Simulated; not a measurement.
# Charge state −2 of V_Mg-V_H in MgH2 (P4_2/mnm)

One charge state (−2) of a complex in MgH2 (P4_2/mnm), run in a cell of 72 host atoms with 1 Mg and 1 H taken out.

Main program and level: unnamed code; plane-wave PAW DFT, PBEsol; relaxation and single points of a defect supercell at fixed charge in a uniform background.

## (1) Starting point

The cell holds 70 atoms: 23 Mg and 47 H. Cell: a = 8.954 Å, b = 8.954 Å, c = 9.023 Å, α = 90.0°, β = 90.0°, γ = 90.0°. It derives from MgH2 (space group P4_2/mnm). Nearest the centre at fractional (0.576, 0.576, 0.667): H28 at 2.17 Å, H48 at 2.17 Å, H54 at 2.17 Å, H34 at 2.17 Å, Mg61 at 2.67 Å, Mg67 at 2.67 Å, H15 at 2.89 Å, H65 at 3.16 Å. The cell carries charge −2.

Structure file:

```xyz
70
Lattice="8.9544 0.0000 0.0000 0.0000 8.9544 0.0000 0.0000 0.0000 9.0232" Properties=species:S:1:pos:R:3 pbc="T T T"
Mg    2.2386    2.2386    1.5039
Mg    0.0000    0.0000    0.0000
H     3.1141    3.1141    0.0000
H     3.6017    0.8755    1.5039
H     1.3631    1.3631    0.0000
H     0.8755    3.6017    1.5039
Mg    2.2386    2.2386    4.5116
Mg    0.0000    0.0000    3.0077
H     3.1141    3.1141    3.0077
H     3.6017    0.8755    4.5116
H     1.3631    1.3631    3.0077
H     0.8755    3.6017    4.5116
Mg    2.2386    2.2386    7.5194
Mg    0.0000    0.0000    6.0155
H     3.1141    3.1141    6.0155
H     3.6017    0.8755    7.5194
H     1.3631    1.3631    6.0155
H     0.8755    3.6017    7.5194
Mg    2.2386    6.7158    1.5039
Mg    0.0000    4.4772    0.0000
H     3.1141    7.5913    0.0000
H     3.6017    5.3527    1.5039
H     1.3631    5.8403    0.0000
H     0.8755    8.0789    1.5039
Mg    2.2386    6.7158    4.5116
Mg    0.0000    4.4772    3.0077
H     3.1141    7.5913    3.0077
H     3.6017    5.3527    4.5116
H     1.3631    5.8403    3.0077
H     0.8755    8.0789    4.5116
Mg    2.2386    6.7158    7.5194
Mg    0.0000    4.4772    6.0155
H     3.1141    7.5913    6.0155
H     3.6017    5.3527    7.5194
H     1.3631    5.8403    6.0155
H     0.8755    8.0789    7.5194
Mg    6.7158    2.2386    1.5039
Mg    4.4772    0.0000    0.0000
H     7.5913    3.1141    0.0000
H     8.0789    0.8755    1.5039
H     5.8403    1.3631    0.0000
H     5.3527    3.6017    1.5039
Mg    6.7158    2.2386    4.5116
Mg    4.4772    0.0000    3.0077
H     7.5913    3.1141    3.0077
H     8.0789    0.8755    4.5116
H     5.8403    1.3631    3.0077
H     5.3527    3.6017    4.5116
Mg    6.7158    2.2386    7.5194
Mg    4.4772    0.0000    6.0155
H     7.5913    3.1141    6.0155
H     8.0789    0.8755    7.5194
H     5.8403    1.3631    6.0155
H     5.3527    3.6017    7.5194
Mg    6.7158    6.7158    1.5039
Mg    4.4772    4.4772    0.0000
H     7.5913    7.5913    0.0000
H     8.0789    5.3527    1.5039
H     5.8403    5.8403    0.0000
H     5.3527    8.0789    1.5039
Mg    6.7158    6.7158    4.5116
Mg    4.4772    4.4772    3.0077
H     7.5913    7.5913    3.0077
H     8.0789    5.3527    4.5116
H     5.8403    5.8403    3.0077
H     5.3527    8.0789    4.5116
Mg    6.7158    6.7158    7.5194
H     7.5913    7.5913    6.0155
H     8.0789    5.3527    7.5194
H     5.3527    8.0789    7.5194
```

Known beforehand: the electronic dielectric constant, (4.16, 4.16, 4.21), and the static one, (11.89, 11.89, 8.50), from a response run on this crystal (DFPT, PBEsol) at that run's own cell.

The cell's shortest repeat is 9.0 Å.

The total moment is held at 1 μB.

## (2) Relaxation, PBEsol

Each atom starts 0.05 Å or so off its site in a random direction: a symmetric start keeps its symmetry, and would miss off-centre moves and Jahn–Teller distortions. Forces are taken at one point at (¼, ¼, ¼). The cell holds 2 electrons more than the neutral one, with a uniform background that keeps it neutral on the whole. The electron count is odd, so at least one spin is unpaired; this run locks the moment at 1 μB.

The input, qm2_M1.relax/input.yaml:

```yaml
crystal:
  lattice:
    - [4.47718515, 0.0, 0.0]
    - [0.0, 4.47718515, 0.0]
    - [0.0, 0.0, 3.0077407]
  atoms:
    - { symbol: Mg, position: [0.5, 0.5, 0.5] }
    - { symbol: Mg, position: [0.0, 0.0, 0.0] }
    - { symbol: H, position: [0.69554375, 0.69554375, 0.0] }
    - { symbol: H, position: [0.80445625, 0.19554375, 0.5] }
    - { symbol: H, position: [0.30445625, 0.30445625, 0.0] }
    - { symbol: H, position: [0.19554375, 0.80445625, 0.5] }
  supercell: [2, 2, 3]
  defects: [{ vacancy: 67 }, { vacancy: 70 }]
total_charge: -2
basis:
  ecutwfc: 420
  xc_grid: 2
hamiltonian:
  xc: pbesol
kpoints:
  mp_grid: { grid: [1, 1, 1], shift: [0.25, 0.25, 0.25] }
magnetization:
  spin_polarized: true
  initial_magnetization: 1
  spin_locking: { lock_magnetization: hard }
scf:
  occupations: { method: fixed }
  max_iter: 60
output:
  forces: true
  charged_corrections:
    epsilon: [4.16, 4.16, 4.21]
    static_epsilon: [11.89, 11.89, 8.5]
    defect_position: [0.576114, 0.576114, 0.666667]
relax:
  f_tol: 0.02
  max_steps: 80
  random_displacement: { amplitude: 0.05, seed: 6935 }
checkpoint:
  write: "../qm2_M1.relax.run"
  compress: false
  write_wavefunctions: true
  write_every: 100000
```

The run is started by

```console
dft run input.yaml --threads 4 --pin off --max-ram 7536MiB --backend cpu --events-out ev --progress --plain --runs-dir out
```

Numbers of over 12 decimals in the logs are rounded to 6 here.

What it wrote:

```text
[... repeated set-up lines and file paths are left out, and long positions are rounded to six places ...]
Engine: dft, aarch64-unknown-linux-gnu
Pseudopotentials: kind: paw
Pseudopotential: Mg, paw, valence charge 10, recommended cutoff 420 eV (normal), Mg.paw
Pseudopotential: H, paw, valence charge 1, recommended cutoff 420 eV (normal), H.paw
Functional definition: PBEsol
  exchange = pbesol_x
  correlation = pbesol_c
Crystal: 70 atoms, lattice volume = 723.489 Å³
Basis set: ecut = 420 eV, 14111 PW (Γ), exchange–correlation on 120×120×128 points (8 copies of the dense FFT grid, shifted against one another)
Bands: 210, of which v1, the nominal top of the filled ones, is band 140 counted from 1 (139 counted from 0)
Symmetry: 1 space group operations
k-points: 1
Non-local potential: Mg, projectors of the file, l = 0: 3, l = 1: 2, l = 2: 1
Non-local potential: H, projectors of the file, l = 0: 2, l = 1: 1
PAW form: soft (Blöchl's): semilocal exchange-correlation on the pseudo side does not see the compensation charge
PAW frozen core: Mg, regenerated for the run's functional, and the local potential with it (the file was generated under x = pbe(κ = 0.804, μ = 0.219515), c = pbe(β = 0.066725))
PAW one-centre angular grid: Mg, 110 points (default); XC on 64 Gauss nodes
PAW one-centre angular grid: H, 110 points (default); XC on 64 Gauss nodes
Initial density: superposition of atomic densities (chi_scale 0.1, normalization cell, long waves kept (reshape's long-wave potential 0.02 eV rms))
Starting moments: Σ|m| = 1 μB on 70 of 70 sites
Initial wavefunctions: pseudopotential atomic-orbital guess
Functional: x = pbesol(κ = 0.804, μ = 0.123457), c = pbesol(β = 0.046)
SCF iter   1: F=—  HF=-44732.712460 eV  |F-HF|=—  |Δ(HF+E_count)|=         —  Δρ=4.28e-2 (↑4.28e-2 ↓4.26e-2)  dr2=4.82e1  dr2_m=3.69e-2  M=1.000 μB ∫|m|=1.007 μB  β_m=0.30  ethr=3.10e-3  ⟨swp⟩=5.0  Hψ=1142  notcnv=0  defer=136
preconditioner: auto → Resta (q_TF=auto, 2.328 Å⁻¹)  ε∞=2.5  [insulator: Δε(μ)=0.221 eV  Ē_g=11.161 eV  n_scr=170 (ndim 8)  ℏωp=13.5 eV  f_vac=0.002  ε∞_Penn≈2.5]
spin=Collinear: Resta preconditioning applied to the charge; magnetization (m = ρ↑ − ρ↓) channel mixes plain (no charge-response kernel on spin).
SCF iter   2: F=—  HF=-44722.003261 eV  |F-HF|=—  |Δ(HF+E_count)|=    1.07e1  Δρ=2.82e-2 (↑2.82e-2 ↓2.82e-2)  dr2=2.22e1  dr2_m=2.24e-2  M=1.000 μB ∫|m|=1.008 μB  β_m=0.61  ethr=3.10e-3  ⟨swp⟩=3.0  Hψ=678  notcnv=0  defer=132
SCF iter   3: F=—  HF=-44713.195686 eV  |F-HF|=—  |Δ(HF+E_count)|=    8.81e0  Δρ=2.93e-3 (↑2.93e-3 ↓2.81e-3)  dr2=1.66e-1  dr2_m=8.80e-4  M=1.000 μB ∫|m|=1.047 μB  β_m=0.72  ethr=3.10e-3  ⟨swp⟩=4.5  Hψ=631  notcnv=0  defer=135
SCF iter   4: F=—  HF=-44713.214567 eV  |F-HF|=—  |Δ(HF+E_count)|=   1.89e-2  Δρ=7.65e-4 (↑7.65e-4 ↓7.16e-4)  dr2=1.22e-2  dr2_m=9.10e-5  M=1.000 μB ∫|m|=1.052 μB  β_m=0.77  ethr=5.97e-5  ⟨swp⟩=2.0  Hψ=536  notcnv=0  defer=136
SCF iter   5: F=—  HF=-44713.216895 eV  |F-HF|=—  |Δ(HF+E_count)|=   2.33e-3  Δρ=1.69e-4 (↑1.69e-4 ↓1.65e-4)  dr2=6.41e-4  dr2_m=2.38e-6  M=1.000 μB ∫|m|=1.054 μB  β_m=0.79  ethr=4.36e-6  ⟨swp⟩=3.0  Hψ=391  notcnv=0  defer=137
SCF iter   6: F=—  HF=-44713.217136 eV  |F-HF|=—  |Δ(HF+E_count)|=   2.41e-4  Δρ=2.77e-5 (↑2.66e-5 ↓2.77e-5)  dr2=1.60e-5  dr2_m=2.74e-7  M=1.000 μB ∫|m|=1.054 μB  β_m=0.89  ethr=2.30e-7  ⟨swp⟩=2.0  Hψ=448  notcnv=0  defer=137
SCF iter   7: F=—  HF=-44713.217154 eV  |F-HF|=—  |Δ(HF+E_count)|=   1.74e-5  Δρ=6.06e-6 (↑6.06e-6 ↓5.48e-6)  dr2=1.31e-6  dr2_m=4.37e-8  M=1.000 μB ∫|m|=1.054 μB  β_m=0.90  ethr=3.58e-9  ⟨swp⟩=4.5  Hψ=991  notcnv=0
SCF iter   8: F=-44713.217154 eV  HF=-44713.217154 eV  |F-HF|=9.12e-9  |Δ(HF+E_count)|=   6.25e-7  Δρ=1.24e-6 (↑1.18e-6 ↓1.24e-6)  dr2=4.26e-8  dr2_m=1.12e-9  M=1.000 μB ∫|m|=1.054 μB  ethr=4.70e-10  ⟨swp⟩=3.0  Hψ=772  notcnv=0
SCF 1 converged in 8 iterations: F = -44713.217154 eV  dr2 = 4.26e-8
  greatest PAW one-centre occupation: 1.000 electrons in one spin orbital (limit 2), on the Mg atom at site 60 (counted from 0), in its partial waves of l = 0
relax step   1: F+E_penalty+E_count = -44713.21715432 eV  Δ(F+E_penalty+E_count) = +0.000e0 eV  max|allowed force component| = 1.542e0 eV/Å  Δτ_max = 0.0000 Å  (8 SCF iters, dr2 threshold 1.00e-5 eV, accepted)
[... the SCF cycles and remarks between the steps are left out from here to the last step ...]
relax step   2: F+E_penalty+E_count = -44714.09609791 eV  Δ(F+E_penalty+E_count) = -8.789e-1 eV  max|allowed force component| = 4.154e-1 eV/Å  Δτ_max = 0.1947 Å  (5 SCF iters, dr2 threshold 1.00e-4 eV, accepted)
relax step   3: F+E_penalty+E_count = -44714.26606714 eV  Δ(F+E_penalty+E_count) = -1.700e-1 eV  max|allowed force component| = 4.203e-2 eV/Å  Δτ_max = 0.0700 Å  (5 SCF iters, dr2 threshold 1.08e-5 eV, accepted)
SCF iter   1: F=—  HF=-44714.273790 eV  |F-HF|=—  |Δ(HF+E_count)|=         —  Δρ=7.40e-4 (↑7.40e-4 ↓7.35e-4)  dr2=1.27e-2  dr2_m=9.29e-6  M=1.000 μB ∫|m|=1.041 μB  β_m=0.30  ethr=5.45e-5  ⟨swp⟩=5.0  Hψ=642  notcnv=0  defer=137
SCF iter   2: F=—  HF=-44714.271870 eV  |F-HF|=—  |Δ(HF+E_count)|=   1.92e-3  Δρ=5.23e-4 (↑5.23e-4 ↓5.21e-4)  dr2=6.36e-3  dr2_m=4.95e-6  M=1.000 μB ∫|m|=1.041 μB  β_m=0.65  ethr=4.57e-6  ⟨swp⟩=1.0  Hψ=436  notcnv=0  defer=137
SCF iter   3: F=—  HF=-44714.270066 eV  |F-HF|=—  |Δ(HF+E_count)|=   1.80e-3  Δρ=2.93e-5 (↑2.83e-5 ↓2.93e-5)  dr2=3.21e-5  dr2_m=4.93e-8  M=1.000 μB ∫|m|=1.041 μB  β_m=0.79  ethr=2.28e-6  ⟨swp⟩=2.0  Hψ=405  notcnv=0  defer=137
SCF iter   4: F=—  HF=-44714.270098 eV  |F-HF|=—  |Δ(HF+E_count)|=   3.19e-5  Δρ=8.32e-6 (↑8.04e-6 ↓8.32e-6)  dr2=1.82e-6  dr2_m=4.88e-9  M=1.000 μB ∫|m|=1.041 μB  β_m=0.89  ethr=1.15e-8  ⟨swp⟩=3.0  Hψ=512  notcnv=0  defer=132
SCF iter   5: F=-44714.270099 eV  HF=-44714.270099 eV  |F-HF|=2.37e-8  |Δ(HF+E_count)|=   4.02e-7  Δρ=1.36e-6 (↑1.35e-6 ↓1.36e-6)  dr2=5.08e-8  dr2_m=1.13e-10  M=1.000 μB ∫|m|=1.041 μB  ethr=3.58e-11  ⟨swp⟩=3.0  Hψ=1090  notcnv=0
SCF 4 converged in 5 iterations: F = -44714.270099 eV  dr2 = 5.08e-8
relax step   4: F+E_penalty+E_count = -44714.27009875 eV  Δ(F+E_penalty+E_count) = -4.032e-3 eV  max|allowed force component| = 9.341e-3 eV/Å  Δτ_max = 0.0336 Å  (5 SCF iters, accepted)
NSCF: frozen V_eff on 1 k-points
the band table was solved once a step of the walk had ended and its energy, with any forces and stress, was formed, with the checks that follow a solve (2089 applications of the Hamiltonian). They found nothing against the state; [...]
SCF converged after 5 iterations
Magnetization: 1.0000 μB (140.0000 up, 139.0000 down)
Absolute magnetization: 1.0411 μB (∫|ρ↑−ρ↓|, with the PAW one-centre terms)
Spin contamination: 0.0021 ħ² per cell (⟨S²⟩ above its minimum at these occupations)
Per-site moments (μB) at R_I (Å): [(0.000851646, 0.791082), (0.00149152, 0.799400), (0.000437581, 0.791270), [... 67 left out ...]
Free energy (F): -44714.270099 eV
Harris-Foulkes:  -44714.270099 eV  (|F-HF|=2.37e-8)
Internal energy: -44714.270099 eV  (E = F + TS)
E sigma→0 (E₀):  -44714.270099 eV
Fermi energy:    4.477854 (↑ 4.477854, ↓ 1.830382) eV
--- Per-component energies (eV) ---
  E_band       = -8667.653324
  E_kinetic    = 2406.731231
  E_local      = -40307.914538  (includes V_loc(G=0)·N_el)
  E_nonlocal   = 2271.649397
  E_hartree    = 14509.042437
  E_xc         = -1096.974012
  E_vxc        = -1425.890636  (∫ρ·V_xc dr)
  E_paw        = -6483.725901  (= ΣΔE_a)
  E_vpaw       = -630.255962  (= ΣTr[D̂ρ^β])
  E_aug_tail   = -0.059307  (compensation charges beyond the density's cutoff)
  E_ewald      = -16014.373239
  E_core_change = 1.353832  (= ΣΔE_core)
  E_smearing   = -0.000000  (= −TS)
  E_closure    = -0.000000  (closes the sum)
  E_deformation_potential = -19.522301  (in the stress; not in F)
  Σ components = -44714.270099   (vs F -44714.270099, Δ=0.00e0)
--- Forces (eV/Å), atoms counted from 1 ---
  atom   1  Mg    -0.00352828    -0.00422596     0.00115971
  atom   2  Mg    -0.00093045    -0.00092040     0.00166288
  [... 12 atoms left out ...]
  atom  15  H      0.00081147    -0.00172954    -0.00348207
  [... 12 atoms left out ...]
  atom  28  H      0.00103941    -0.00126720    -0.00107503
  [... 5 atoms left out ...]
  atom  34  H      0.00083217    -0.00544761     0.00180015
  [... 13 atoms left out ...]
  atom  48  H     -0.00239657     0.00299806    -0.00146245
  [... 5 atoms left out ...]
  atom  54  H     -0.00334234    -0.00003755     0.00036014
  [... 4 atoms left out ...]
  atom  59  H     -0.00261380    -0.00234932     0.00094793
  [... 1 atom left out ...]
  atom  61  Mg    -0.00131170    -0.00775441     0.00018679
  atom  62  Mg     0.00347730     0.00296608     0.00446025
  [... 2 atoms left out ...]
  atom  65  H     -0.00153940    -0.00151488    -0.00495402
  [... 1 atom left out ...]
  atom  67  Mg    -0.00017921     0.00188631    -0.00288387
  [... 3 atoms left out ...]
  max |Σ_I F_I| component: 1.62e-4 eV/Å
--- Charged-cell corrections in eV (Makov–Payne, q = -2.000 e, ε = [11.890, 11.890, 8.500]) ---
  F (periodic)     = -44714.270099  (uncorrected; the corrections below are reported, never added to it)
  E_corr1          = +0.847023  (monopole, q²α_M/2ε̄L, of the cell on which ε is isotropic)
  F Makov-Payne    = -44713.423076  (F + E_corr1; no measured alignment; for a localised charge, not one spread in a band: unchecked)
  no potential alignment in this run, which stands beside a crystal: run the host's input off dft write-host-input, and read the two finished runs by dft place-levels (neither reads a slab, a wire or a sheet, whose cell leaves a vacuum)
--- Band table (eV) ---
  k-point 0 ↑: bands = ["-71.8004", "-71.7985", "-71.7559", "-71.7553", [... 202 left out ...] "12.5416", "12.5451", "12.6517", "12.8627"]
  k-point 0 ↓: bands = ["-71.8003", "-71.7983", "-71.7538", "-71.7533", [... 202 left out ...] "12.5724", "12.6177", "12.7319", "12.9029"]
--- Relaxed structure (4 steps of the walk, 4 accepted, 0 SCFs on fresh bases) ---
  F+E_penalty+E_count = -44714.27009875 eV   max|allowed force component| = 9.341e-3 eV/Å
  atoms:
    - { symbol: Mg, position: [0.249782, 0.249623, 0.166522] }
    - { symbol: Mg, position: [0.000115, -0.000152, -0.000880] }
    [... 12 atoms left out ...]
    - { symbol: H, position: [0.346688, 0.346889, 0.667156] }
    [... 12 atoms left out ...]
    - { symbol: H, position: [0.400388, 0.608598, 0.484872] }
    [... 5 atoms left out ...]
    - { symbol: H, position: [0.400894, 0.609520, 0.848514] }
    [... 13 atoms left out ...]
    - { symbol: H, position: [0.608456, 0.399416, 0.484707] }
    [... 5 atoms left out ...]
    - { symbol: H, position: [0.609179, 0.400115, 0.848631] }
    [... 4 atoms left out ...]
    - { symbol: H, position: [0.654558, 0.654016, 0.005760] }
    [... 1 atom left out ...]
    - { symbol: Mg, position: [0.740943, 0.740976, 0.502853] }
    - { symbol: Mg, position: [0.500483, 0.500203, 0.342487] }
    [... 2 atoms left out ...]
    - { symbol: H, position: [0.654535, 0.654004, 0.328262] }
    [... 1 atom left out ...]
    - { symbol: Mg, position: [0.740737, 0.740400, 0.831122] }
    [... 3 atoms left out ...]
```

Run time: 43 s. Hardware: 4 threads of Arm Neoverse V1, shared host; peak memory 1.7 GiB; 2.8 min of CPU time.

Relaxation path:

| step | energy less that of the first step (eV) | largest force component (eV/Å) |
| --- | --- | --- |
| 1 | 0.0000 | 1.5424 |
| 2 | -0.8789 | 0.4154 |
| 3 | -1.0489 | 0.0420 |
| 4 | -1.0529 | 0.0093 |

The atoms that moved most (Å, from the sites as typed, ahead of the random displacement, the mean shift of all atoms taken out):

```
atom      dx      dy      dz  length
 H34  -0.015   0.105   0.135   0.172
 H48   0.093  -0.026  -0.140   0.170
 H54   0.099  -0.019   0.136   0.170
 H28  -0.019   0.096  -0.138   0.170
Mg67  -0.086  -0.086  -0.022   0.124
Mg61  -0.084  -0.081   0.024   0.119
 H21  -0.069   0.087   0.037   0.117
 H39   0.085  -0.067   0.035   0.114
```

The largest force component ends at 0.0093 eV/Å, within the tolerance of 0.02 eV/Å. The energy fell by 1.05 eV, counted from the randomly displaced start.

The atoms nearest to the centre after the run:

```
atom  distance (Å)
 H34         2.290
 H28         2.292
 H54         2.295
 H48         2.298
Mg67         2.557
Mg61         2.558
 H15         2.904
Mg56         3.077
Mg62         3.078
```

(Continued in part 2 of 2.)

[Logs are printed without paths, hosts, clocks, repeated set-up lines and the standing remarks that a program may print on its own settings, such as how far it seeks lower states.]

[Hosts, paths, dates, database ids (printed as entryN), source tags and the programs' standing remarks are cut or masked in the printed files.]

[A defect's name tells the site on which it was built; relaxed atoms can leave that site.]

[For some hosts the program warned that the k-mesh of the response run may be too coarse for force constants and the static dielectric constant; such warnings are not shown here.]
